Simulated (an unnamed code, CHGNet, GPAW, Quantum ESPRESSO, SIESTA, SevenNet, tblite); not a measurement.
# GPAW on void in P4S5 (90 atoms): settings against a plane-wave reference, part 2 of 2

Wanted: GPAW inputs and outputs for void in P4S5 (90 atoms), checked against a plane-wave reference.

Program: GPAW 26.7.0; the method stands at each step. Banners, paths, timers and routine set-up lines are dropped from the logs unmarked, and long logs keep their key lines alone; longer cuts are marked.

So far. Step 3 (revPBE, LCAO dzp, h 0.2 Å): Against the first run (41 %), the force difference from the reference is 42 %; the model has changed, so this is no error of the program alone. Step 4 (PBE, LCAO szp(dzp), h 0.2 Å): Against the first run (41 %), the force difference from the reference is 127 %, with 810 basis functions against 1170: the smaller basis costs accuracy.

### 5. PBE, LCAO sz(dzp), h 0.2 Å

Method: Kohn-Sham DFT, PBE, PAW, atomic orbitals (sz(dzp)).

run.py

```python
import numpy as np
from ase.io import read
from gpaw import GPAW, FermiDirac

atoms = read("structure.xyz")
atoms.calc = GPAW(
    mode="lcao",
    basis="sz(dzp)",
    h=0.2,
    xc="PBE",
    kpts={"size": (1, 1, 1), "gamma": True},
    occupations=FermiDirac(0.05),
    maxiter=200,
    symmetry={"point_group": False},
    txt="gpaw.txt",
)
energy = atoms.get_potential_energy(force_consistent=True)
forces = atoms.get_forces()
print(f"energy {energy:.6f} eV")
print("forces (eV/A)")
for i, (a, f) in enumerate(zip(atoms, forces)):
    print(f"{i:4d} {a.symbol:2s} {f[0]:10.5f} {f[1]:10.5f} {f[2]:10.5f}")
print(f"Fermi level {atoms.calc.get_fermi_level():.4f} eV")
for k in range(len(atoms.calc.get_ibz_k_points())):
    for s in range(atoms.calc.get_number_of_spins()):
        e = atoms.calc.get_eigenvalues(kpt=k, spin=s)
        n = np.searchsorted(e, atoms.calc.get_fermi_level())
        print(f"k {k} spin {s} levels about the Fermi level:", np.round(e[max(n - 6, 0):n], 4).tolist(), "|", np.round(e[n:n + 6], 4).tolist())
```

structure.xyz

```xyz
90
Lattice="19.16700 0.00000 0.00000 0.00000 10.96600 0.00000 -5.72517 0.00000 11.92265" Properties=species:S:1:pos:R:3 pbc="T T T"
[... 90 atom lines left out: the same atoms as in the first run ...]
```

Run with:

```console
OMP_NUM_THREADS=1 python run.py > output.txt
```

Output:

```text
energy -255.197102 eV
forces (eV/A)
   0 P    -4.17580   -1.19912    4.27421
   1 P     3.40926   -1.53571   -2.62771
   2 P     3.97628    1.44152   -3.46312
   3 P    -3.58957    1.55188    3.12438
   4 P     7.05663   -0.01792   -0.54441
   5 P    -4.76361   -1.29240   -1.24231
   6 P    -0.62135   -0.78023   -6.19178
   7 P    -0.09582    0.99802    4.60135
   8 S    -2.98528   -4.77486   -2.60900
   9 S     2.53620   -3.97224    1.11325
  10 S     1.95315    3.20669    2.71338
  11 S    -3.25304    5.40921   -1.14987
[...]
85 S     0.28723   -5.79010    3.07363
  86 S    -4.10318    0.46102   -0.49787
  87 S     1.12707    4.36434    2.20452
  88 S     3.86809    0.15899   -1.80498
  89 S    -2.77737    0.03637   -0.86318
Fermi level 2.3215 eV
k 0 spin 0 levels about the Fermi level: [1.9107, 2.0058, 2.1176, 2.1616, 2.2767, 2.3089] | [2.3356, 2.377, 2.4364, 2.5278, 2.7716, 3.0352]
```

gpaw.txt:

```text
Input parameters:
  mode=LCAO(),
  basis={'default': 'sz(dzp)'},
  h=0.2,
  kpts=MonkhorstPack(size=(1, 1, 1), gamma=True),
  maxiter=200,
  occupations=Occupations(name='fermi-dirac', width=0.05, fixmagmom=False),
  symmetry=Symmetry(point_group=False),
  xc=XC(name='PBE')
[... lines left out ...]
  Fermi-Dirac:
[... lines left out ...]
convergence criteria:
- Maximum [total energy] change in last 3 cyles: 0.0005 eV / valence electron
[... lines left out ...]
Converged in 35 steps
[... lines left out ...]
  Free energy:    -255.197102
[... lines left out ...]
Fermi level: 2.322
[... lines left out ...]
|          0 |       -16.117 |     2.000 |
|        ... |               |           |
|        242 |         1.755 |     2.000 |
|        243 |         1.792 |     2.000 |
[...]
|        257 |         3.492 |     0.000 |
|        ... |               |           |
|        303 |         6.057 |     0.000 |
Gap: 0.027 eV
Transition (v -> c):
  (s=0, k=0, n=249, [0.00, 0.00, 0.00]) -> (s=0, k=0, n=250, [0.00, 0.00, 0.00])
No difference between direct/indirect transitions
```

Compared with the plane-wave run:

| Quantity | Value |
| --- | --- |
| r.m.s. force component | 3.029 eV/Å |
| r.m.s. difference of force components | 2920 meV/Å |
| longest difference of force vectors | 5905 meV/Å |
| force difference over r.m.s. force | 476.5 % |
| slope of forces against the reference's | 1.369 |
| correlation of force components | 0.2769 |

This is a coarse setting, run to see what it loses.

Against the first run (41 %), the force difference from the reference is 477 %, with 360 basis functions against 1170: the smaller basis costs accuracy.

### 6. A run with a doubtful setting

run.py: that of step 5 with these lines changed.

```diff
@@ -7,3 +7,3 @@
     mode="lcao",
-    basis="sz(dzp)",
+    basis="dzp",
     h=0.2,
@@ -12,4 +12,5 @@
     occupations=FermiDirac(0.05),
-    maxiter=200,
+    maxiter=60,
     symmetry={"point_group": False},
+    nbands=125,
     txt="gpaw.txt",
```

structure.xyz is that of step 5.

Output:

```text
ValueError: Too few bands!  Electrons: 500.0, bands: 125
```

gpaw.txt:

```text
Input parameters:
  mode=LCAO(),
  basis={'default': 'dzp'},
  h=0.2,
  kpts=MonkhorstPack(size=(1, 1, 1), gamma=True),
  maxiter=60,
  nbands=125,
  occupations=Occupations(name='fermi-dirac', width=0.05, fixmagmom=False),
  symmetry=Symmetry(point_group=False),
  xc=XC(name='PBE')
```

The program stopped at the start. The fault in the input: too few bands (bands 125).

### 7. All runs compared

Differences are against the plane-wave reference, forces as r.m.s. over components; share is that over the reference's r.m.s. force, slope the least-squares factor from reference forces to these. Total energies of different programs have different zeros and aren't compared.

```csv
run,"Δ force, r.m.s. (meV/Å)",share (%),slope,cores
reference,-,-,-,4
"GPAW PBE, LCAO dzp, h 0.2 Å",248,40.5,1.038,1
"GPAW revPBE, LCAO dzp, h 0.2 Å",257,42.0,1.048,1
"GPAW PBE, LCAO szp(dzp), h 0.2 Å (coarse)",777,127,1.073,1
"GPAW PBE, LCAO sz(dzp), h 0.2 Å (coarse)",2920,477,1.369,1
```

Rows marked coarse were listed beforehand as settings not expected to be converged; some can still land near the reference.

### 8. What came out

```yaml
nearest_in_forces: GPAW PBE, LCAO dzp, h 0.2 Å, 41 %
```

What this shows: The PBE run in local orbitals, coarse settings apart, differs by 41 % (GPAW PBE, LCAO dzp, h 0.2 Å); basis, grid and potentials can all enter, and differences of this size make the forces unusable. Rows with another functional or a dispersion term differ by 42 % (GPAW revPBE, LCAO dzp, h 0.2 Å), which mixes the change of model with differences of basis and potentials. Runs with settings chosen to be coarse differ by 127 % (GPAW PBE, LCAO szp(dzp), h 0.2 Å) to 477 % (GPAW PBE, LCAO sz(dzp), h 0.2 Å), their programs' other errors included. The runs have no spin polarisation, so any moments at edges, vacancies or dangling bonds can't form. The electronic-structure runs sample only Γ, in a cell whose shortest periodic width is 11 Å, which is coarse for a cell with partly filled levels.

[Also dropped from logs without a mark: logging warnings of Python, and SIESTA's first energy breakdown and zero terms.]

[Logs are printed without paths, hosts, clocks, repeated set-up lines and the standing remarks that a program may print on its own settings, such as how far it seeks lower states.]

[Hosts, paths, dates, database ids (printed as entryN), source tags and the programs' standing remarks are cut or masked in the printed files.]

[This study's Quantum ESPRESSO runs used version 7.5.]
